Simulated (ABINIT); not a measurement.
## AlN (P6_3/mmc): G0W0 in ABINIT against the exchange cutoff

How does the gap of AlN (P6_3/mmc) converge in the exchange cutoff?

Main program and level: ABINIT 10.8.3; LDA and many-body steps on it, plane waves.

## 1. Starting point

Symmetry: P6_3/mmc, No. 194, hexagonal system. The conventional cell has a = 3.312 Å, b = 3.312 Å, c = 4.188 Å, α = 90.00°, β = 90.00°, γ = 120.00°. Al has 5 N at 1.91 to 2.09 Å nearest. Nearest to N lie 5 Al at 1.91 to 2.09 Å. Farther neighbours and most contacts between anions are not listed.

The cell and positions are those that the Materials Project relaxed with its own functionals (PBE, PBE+U or r2SCAN), kept fixed. This is not the form that AlN usually takes at ambient conditions.

## 2. Screening, 3×3×2 mesh, 24 bands, screening to 106.1 eV

This step: ABINIT 10.8.3; RPA screening on LDA, plane waves, norm-conserving pseudopotentials.

The RPA dielectric matrix is built and inverted for each q.

Contents of run.abi:

```
acell 3*1.0 Angstrom
rprim 
  3.312115741816 -0.000000000004 0.000000000000
  -1.656057870905 2.868376372688 0.000000000000
  0.000000000000 0.000000000000 4.187563000000
ntypat 2
znucl 13 7
natom 4
typat 1 1 2 2
xred 
  0.333333333333 0.666666666667 0.750000000000
  0.666666666667 0.333333333333 0.250000000000
  0.333333333333 0.666666666667 0.250000000000
  0.666666666667 0.333333333333 0.750000000000
pp_dirpath "pseudos"
pseudos "Al.upf, N.upf"
ecut 36
ngkpt 3 3 2
nshiftk 1
shiftk 0 0 0
kptopt 1
chksymbreak 0
istwfk *1
occopt 1
irdwfk 1
optdriver 3
nband 24
ecuteps 3.9
inclvkb 2
awtr 1
symchi 1
indata_prefix "in"
outdata_prefix "out"
tmpdata_prefix "tmp"
```

Command:

```console
> OMP_NUM_THREADS=1 mpirun -n 4 abinit run.abi > log
```

What it wrote:

```text
.Version 10.8.3 of ABINIT. v10.8.2 released Aug 2026.

 Symmetries : space group P6_3/m m c (#194); Bravais hP (primitive hexag.)
[... echo of the input left out ...]
== DATASET  1 ==================================================================
-   mpi_nproc: 4, omp_nthreads: 1 (-1 if OMP is not activated)

--- !DatasetInfo
iteration_state: {dtset: 1, }
dimensions: {natom: 4, nkpt: 6, mband: 24, nsppol: 1, nspinor: 1, nspden: 1, mpw: 2794, }
cutoff_energies: {ecut:  36.0, pawecutdg:  -1.0, }
electrons: {nelect:   1.60000000E+01, charge:   0.00000000E+00, occopt:   1.00000000E+00, tsmear:   1.00000000E-02, }

 SCREENING: Calculation of the susceptibility and dielectric matrices

 Based on a program developped by R.W. Godby, V. Olevano, G. Onida, and L. Reining.
 Incorporated in ABINIT by V. Olevano, G.-M. Rignanese, and M. Torrent.
.Using double precision arithmetic ; gwpc =  8

[... cell and pseudopotentials left out ...]
--------------------------------------------------------------------------------

 ==== K-mesh for the wavefunctions ====
 Number of points in the irreducible wedge :     6
[... list of points left out ...]
 Together with 24 symmetry operations and time-reversal symmetry
 yields    18 points in the full Brillouin Zone.

 ==== Q-mesh for the screening function ====
 Number of points in the irreducible wedge :     6
[... list of points left out ...]
 Together with 24 symmetry operations and time-reversal symmetry
 yields    18 points in the full Brillouin Zone.

 setmesh: FFT mesh size selected  =    24x   24x   30
          total number of points  =        17280

 vcoul_init : cutoff-mode = AUXILIARY_FUNCTION
 q-points for optical limit:   1
     1)      0.000010    0.000020    0.000030

- screening: taking advantage of time-reversal symmetry
- Maximum band index for partially occupied states nbvw = 8
- Remaining bands to be divided among processors   nbcw = 16
- Number of bands treated by each node ~4

 Number of electrons calculated from density =   16.0000; Expected =   16.0000
 average of density, n =  0.059596
 r_s =    1.5882
 omega_plasma =   23.5486 [eV]

 calculating chi0 at frequencies [eV] :
  1    0.000000E+00    0.000000E+00
  2    0.000000E+00    2.354864E+01

--------------------------------------------------------------------------------
  q-point number  1        q = ( 0.000000, 0.000000, 0.000000) [r.l.u.]
--------------------------------------------------------------------------------
[... chi0 elements left out ...]
 For q-point:  0.000010 0.000020 0.000030
  dielectric constant =   4.8214
  dielectric constant without local fields =   5.2320

  Average fulfillment of the sum rule on Im[epsilon] for q-point    1 :     30.39  [%]
[... wings left out ...]
  q-point number  2        q = ( 0.333333, 0.000000, 0.000000) [r.l.u.]
--------------------------------------------------------------------------------
[... chi0 elements left out ...]
  Average fulfillment of the sum rule on Im[epsilon] for q-point    2 :     48.86  [%]

 [... 4 further q-points ...]
```

The job ended after 2.4 s (4 MPI ranks of Arm Neoverse V2, shared host; peak memory 0.1 GiB; 9.4 s of CPU time).

Numbers from this step:

```yaml
eps_infinity_with_local_fields_on_this_mesh_along_the_program_s_q_direction: 4.821
the_same_without_local_fields: 5.232
plasma_frequency: 23.55 eV
plane_waves_in_the_screening_matrix: 97
```

Local fields lower ε∞ by 8 %. On a Γ-centred mesh this coarse the value itself is usually too large, while a short band sum pulls it down.

## 3. 3.6 Ha

This step: G0W0 on LDA, plane waves, norm-conserving pseudopotentials.

Edit run.abi of step 2 so:

```diff
@@ -25,8 +25,15 @@
 irdwfk 1
-optdriver 3
+optdriver 4
 nband 24
+gwcalctyp 0
+ecutsigx 3.6
+symsigma 1
+nkptgw 1
+kptgw 
+  0.0000000000 0.0000000000 0.0000000000
+bdgw 
+  6 10
 ecuteps 3.9
-inclvkb 2
-awtr 1
-symchi 1
+irdscr 1
+ppmodel 1
 indata_prefix "in"
```

What it wrote:

```text
.Version 10.8.3 of ABINIT. v10.8.2 released Aug 2026.

 Symmetries : space group P6_3/m m c (#194); Bravais hP (primitive hexag.)
[... echo of the input left out ...]
== DATASET  1 ==================================================================
-   mpi_nproc: 4, omp_nthreads: 1 (-1 if OMP is not activated)

--- !DatasetInfo
iteration_state: {dtset: 1, }
dimensions: {natom: 4, nkpt: 6, mband: 24, nsppol: 1, nspinor: 1, nspden: 1, mpw: 2794, }
cutoff_energies: {ecut:  36.0, pawecutdg:  -1.0, }
electrons: {nelect:   1.60000000E+01, charge:   0.00000000E+00, occopt:   1.00000000E+00, tsmear:   1.00000000E-02, }

 SIGMA: Calculation of the GW corrections

 Based on a program developped by R.W. Godby, V. Olevano, G. Onida, and L. Reining.
 Incorporated in ABINIT by V. Olevano, G.-M. Rignanese, and M. Torrent.
.Using double precision arithmetic ; gwpc =  8

[... cell and pseudopotentials left out ...]
--------------------------------------------------------------------------------

 ==== K-mesh for the wavefunctions ====
 Number of points in the irreducible wedge :     6
[... list of points left out ...]
 Together with 24 symmetry operations and time-reversal symmetry
 yields    18 points in the full Brillouin Zone.

 ==== Q-mesh for screening function ====
 Number of points in the irreducible wedge :     6
[... list of points left out ...]
 Together with 24 symmetry operations and time-reversal symmetry
 yields    18 points in the full Brillouin Zone.

 vcoul_init : cutoff-mode = AUXILIARY_FUNCTION
 q-points for optical limit:   1
     1)      0.000010    0.000020    0.000030
 setmesh: FFT mesh size selected  =    24x   24x   30
          total number of points  =        17280

 Number of electrons calculated from density =   16.0000; Expected =   16.0000
 average of density, n =  0.059596
 r_s =    1.5882
 omega_plasma =   23.5486 [eV]

 === KS Band Gaps ===
  >>>> For spin  1
   Minimum direct gap =   3.2978 [eV], located at k-point      :   0.0000  0.0000  0.0000
   Fundamental gap    =   3.2978 [eV], Top of valence bands at :   0.0000  0.0000  0.0000
                                       Bottom of conduction at :   0.0000  0.0000  0.0000
 SIGMA fundamental parameters:
 PLASMON POLE MODEL  1
 number of plane-waves for SigmaX                   97
 number of plane-waves for SigmaC and W             97
 number of plane-waves for wavefunctions          2763
 number of bands                                    24
 number of independent spin polarizations            1
 number of spinorial components                      1
 number of k-points in IBZ                           6
 number of q-points in IBZ                           6
 number of symmetry operations                      24
 number of k-points in BZ                           18
 number of q-points in BZ                           18
 number of frequencies for dSigma/dE                 9
 frequency step for dSigma/dE [eV]                0.25
 number of omega for Sigma on real axis              0
 max omega for Sigma on real axis  [eV]           0.00
 zcut for avoiding poles [eV]                     0.10

 EPSILON^-1 parameters (SCR file):
 dimension of the eps^-1 matrix on file             97
 dimension of the eps^-1 matrix used                97
 number of plane-waves for wavefunctions          2763
 number of bands                                    24
 number of q-points in IBZ                           6
 number of frequencies                               2
 number of real frequencies                          1
 number of imag frequencies                          1

 matrix elements of self-energy operator (all in [eV])

 Perturbative Calculation

--- !SelfEnergy_ee
iteration_state: {dtset: 1, }
kpoint     : [   0.000,    0.000,    0.000, ]
spin       : 1
KS_gap     :    3.298
QP_gap     :    4.048
Delta_QP_KS:    0.750
data: !SigmaeeData |
     Band     E0 <VxcDFT>   SigX SigC(E0)      Z dSigC/dE  Sig(E)    E-E0       E
        6   5.877 -16.550 -19.541   4.133   0.797  -0.255 -15.640   0.909   6.786
        7   5.877 -16.550 -19.541   4.133   0.797  -0.255 -15.640   0.909   6.786
        8   7.479 -17.371 -19.700   3.877   0.799  -0.251 -16.134   1.237   8.716
        9  10.777 -12.544  -6.978  -3.157   0.825  -0.212 -10.557   1.987  12.763
       10  11.740 -10.531  -5.141  -3.359   0.838  -0.193  -8.829   1.702  13.441

== END DATASET(S) ==============================================================
================================================================================

 -outvars: echo values of variables after computation  --------
           etotal      0.0000000000E+00
            nband          24
             nkpt           6
          spgroup         194
 [... the other variables as echoed above ...]

 Calculation completed.
```

The job ended after 1.9 s (4 MPI ranks; peak memory 0.09 GiB; 7.3 s of CPU time).

Numbers from this step:

```yaml
g0w0_gap_on_the_points_computed: 4.047 eV
starting_gap_on_the_mesh: 3.298 eV
k_of_the_valence_top: 0, 0, 0
k_of_the_conduction_bottom: 0, 0, 0
z_at_the_valence_top: 0.799
z_at_the_conduction_bottom: 0.825
least_direct_g0w0_gap_on_the_computed_points: 4.047 eV
```

## 4. 7.2 Ha

Edit run.abi of step 3 so:

```diff
@@ -28,3 +28,3 @@
 gwcalctyp 0
-ecutsigx 3.6
+ecutsigx 7.2
 symsigma 1
```

What it wrote:

```text
.Version 10.8.3 of ABINIT. v10.8.2 released Aug 2026.

 Symmetries : space group P6_3/m m c (#194); Bravais hP (primitive hexag.)
[... echo of the input left out ...]
== DATASET  1 ==================================================================
-   mpi_nproc: 4, omp_nthreads: 1 (-1 if OMP is not activated)

--- !DatasetInfo
iteration_state: {dtset: 1, }
dimensions: {natom: 4, nkpt: 6, mband: 24, nsppol: 1, nspinor: 1, nspden: 1, mpw: 2794, }
cutoff_energies: {ecut:  36.0, pawecutdg:  -1.0, }
electrons: {nelect:   1.60000000E+01, charge:   0.00000000E+00, occopt:   1.00000000E+00, tsmear:   1.00000000E-02, }

 SIGMA: Calculation of the GW corrections

 Based on a program developped by R.W. Godby, V. Olevano, G. Onida, and L. Reining.
 Incorporated in ABINIT by V. Olevano, G.-M. Rignanese, and M. Torrent.
.Using double precision arithmetic ; gwpc =  8

[... cell and pseudopotentials left out ...]
--------------------------------------------------------------------------------

 ==== K-mesh for the wavefunctions ====
 Number of points in the irreducible wedge :     6
[... list of points left out ...]
 Together with 24 symmetry operations and time-reversal symmetry
 yields    18 points in the full Brillouin Zone.

 ==== Q-mesh for screening function ====
 Number of points in the irreducible wedge :     6
[... list of points left out ...]
 Together with 24 symmetry operations and time-reversal symmetry
 yields    18 points in the full Brillouin Zone.

 vcoul_init : cutoff-mode = AUXILIARY_FUNCTION
 q-points for optical limit:   1
     1)      0.000010    0.000020    0.000030
 setmesh: FFT mesh size selected  =    24x   24x   32
          total number of points  =        18432

 Number of electrons calculated from density =   16.0000; Expected =   16.0000
[...]
number of q-points in IBZ                           6
 number of symmetry operations                      24
 number of k-points in BZ                           18
 number of q-points in BZ                           18
 number of frequencies for dSigma/dE                 9
 frequency step for dSigma/dE [eV]                0.25
 number of omega for Sigma on real axis              0
 max omega for Sigma on real axis  [eV]           0.00
 zcut for avoiding poles [eV]                     0.10

 EPSILON^-1 parameters (SCR file):
 dimension of the eps^-1 matrix on file             97
 dimension of the eps^-1 matrix used                97
 number of plane-waves for wavefunctions          2763
 number of bands                                    24
 number of q-points in IBZ                           6
 number of frequencies                               2
 number of real frequencies                          1
 number of imag frequencies                          1

 matrix elements of self-energy operator (all in [eV])

 Perturbative Calculation

--- !SelfEnergy_ee
iteration_state: {dtset: 1, }
kpoint     : [   0.000,    0.000,    0.000, ]
spin       : 1
KS_gap     :    3.298
QP_gap     :    4.261
Delta_QP_KS:    0.963
data: !SigmaeeData |
     Band     E0 <VxcDFT>   SigX SigC(E0)      Z dSigC/dE  Sig(E)    E-E0       E
        6   5.877 -16.550 -20.258   4.133   0.797  -0.255 -16.211   0.338   6.215
        7   5.877 -16.550 -20.258   4.133   0.797  -0.255 -16.211   0.338   6.215
        8   7.479 -17.371 -20.504   3.877   0.799  -0.251 -16.777   0.594   8.073
        9  10.777 -12.544  -7.499  -3.157   0.825  -0.212 -10.987   1.557  12.334
       10  11.740 -10.531  -5.287  -3.359   0.838  -0.193  -8.952   1.579  13.318

== END DATASET(S) ==============================================================
================================================================================

 -outvars: echo values of variables after computation  --------
           etotal      0.0000000000E+00
            nband          24
             nkpt           6
          spgroup         194
 [... the other variables as echoed above ...]

 Calculation completed.
```

It took 1.9 s on 4 MPI ranks; peak memory 0.09 GiB.

Numbers from this step:

- G0W0 gap on the points computed: 4.261 eV
- starting gap on the mesh: 3.298 eV
- k of the valence top: 0, 0, 0
- k of the conduction bottom: 0, 0, 0
- Z at the valence top: 0.799
- Z at the conduction bottom: 0.825
- least direct G0W0 gap on the computed points: 4.261 eV

[end of part 1 of 2]

[Paths, hosts, dates, memory and timing lines, banners, echoed tables and standing remarks are left out of the program output.]

[Logs are printed without paths, hosts, clocks, repeated set-up lines and the standing remarks that a program may print on its own settings, such as how far it seeks lower states.]

[Runs of the session that timed out or met a known fault of the program may be left out.]

[Hosts, paths, dates, database ids (printed as entryN), source tags and the programs' standing remarks are cut or masked in the printed files.]

[G0W0 gaps are taken among the corrected bands and points alone; a level outside them can change the order at an edge.]

[Where the unnamed code stands beside ABINIT at settings called matched, ABINIT's density can come from a denser mesh and the files from another edition; pairs whose starting gaps differed by over 0.03 eV were left out, so agreement reads better than it is.]
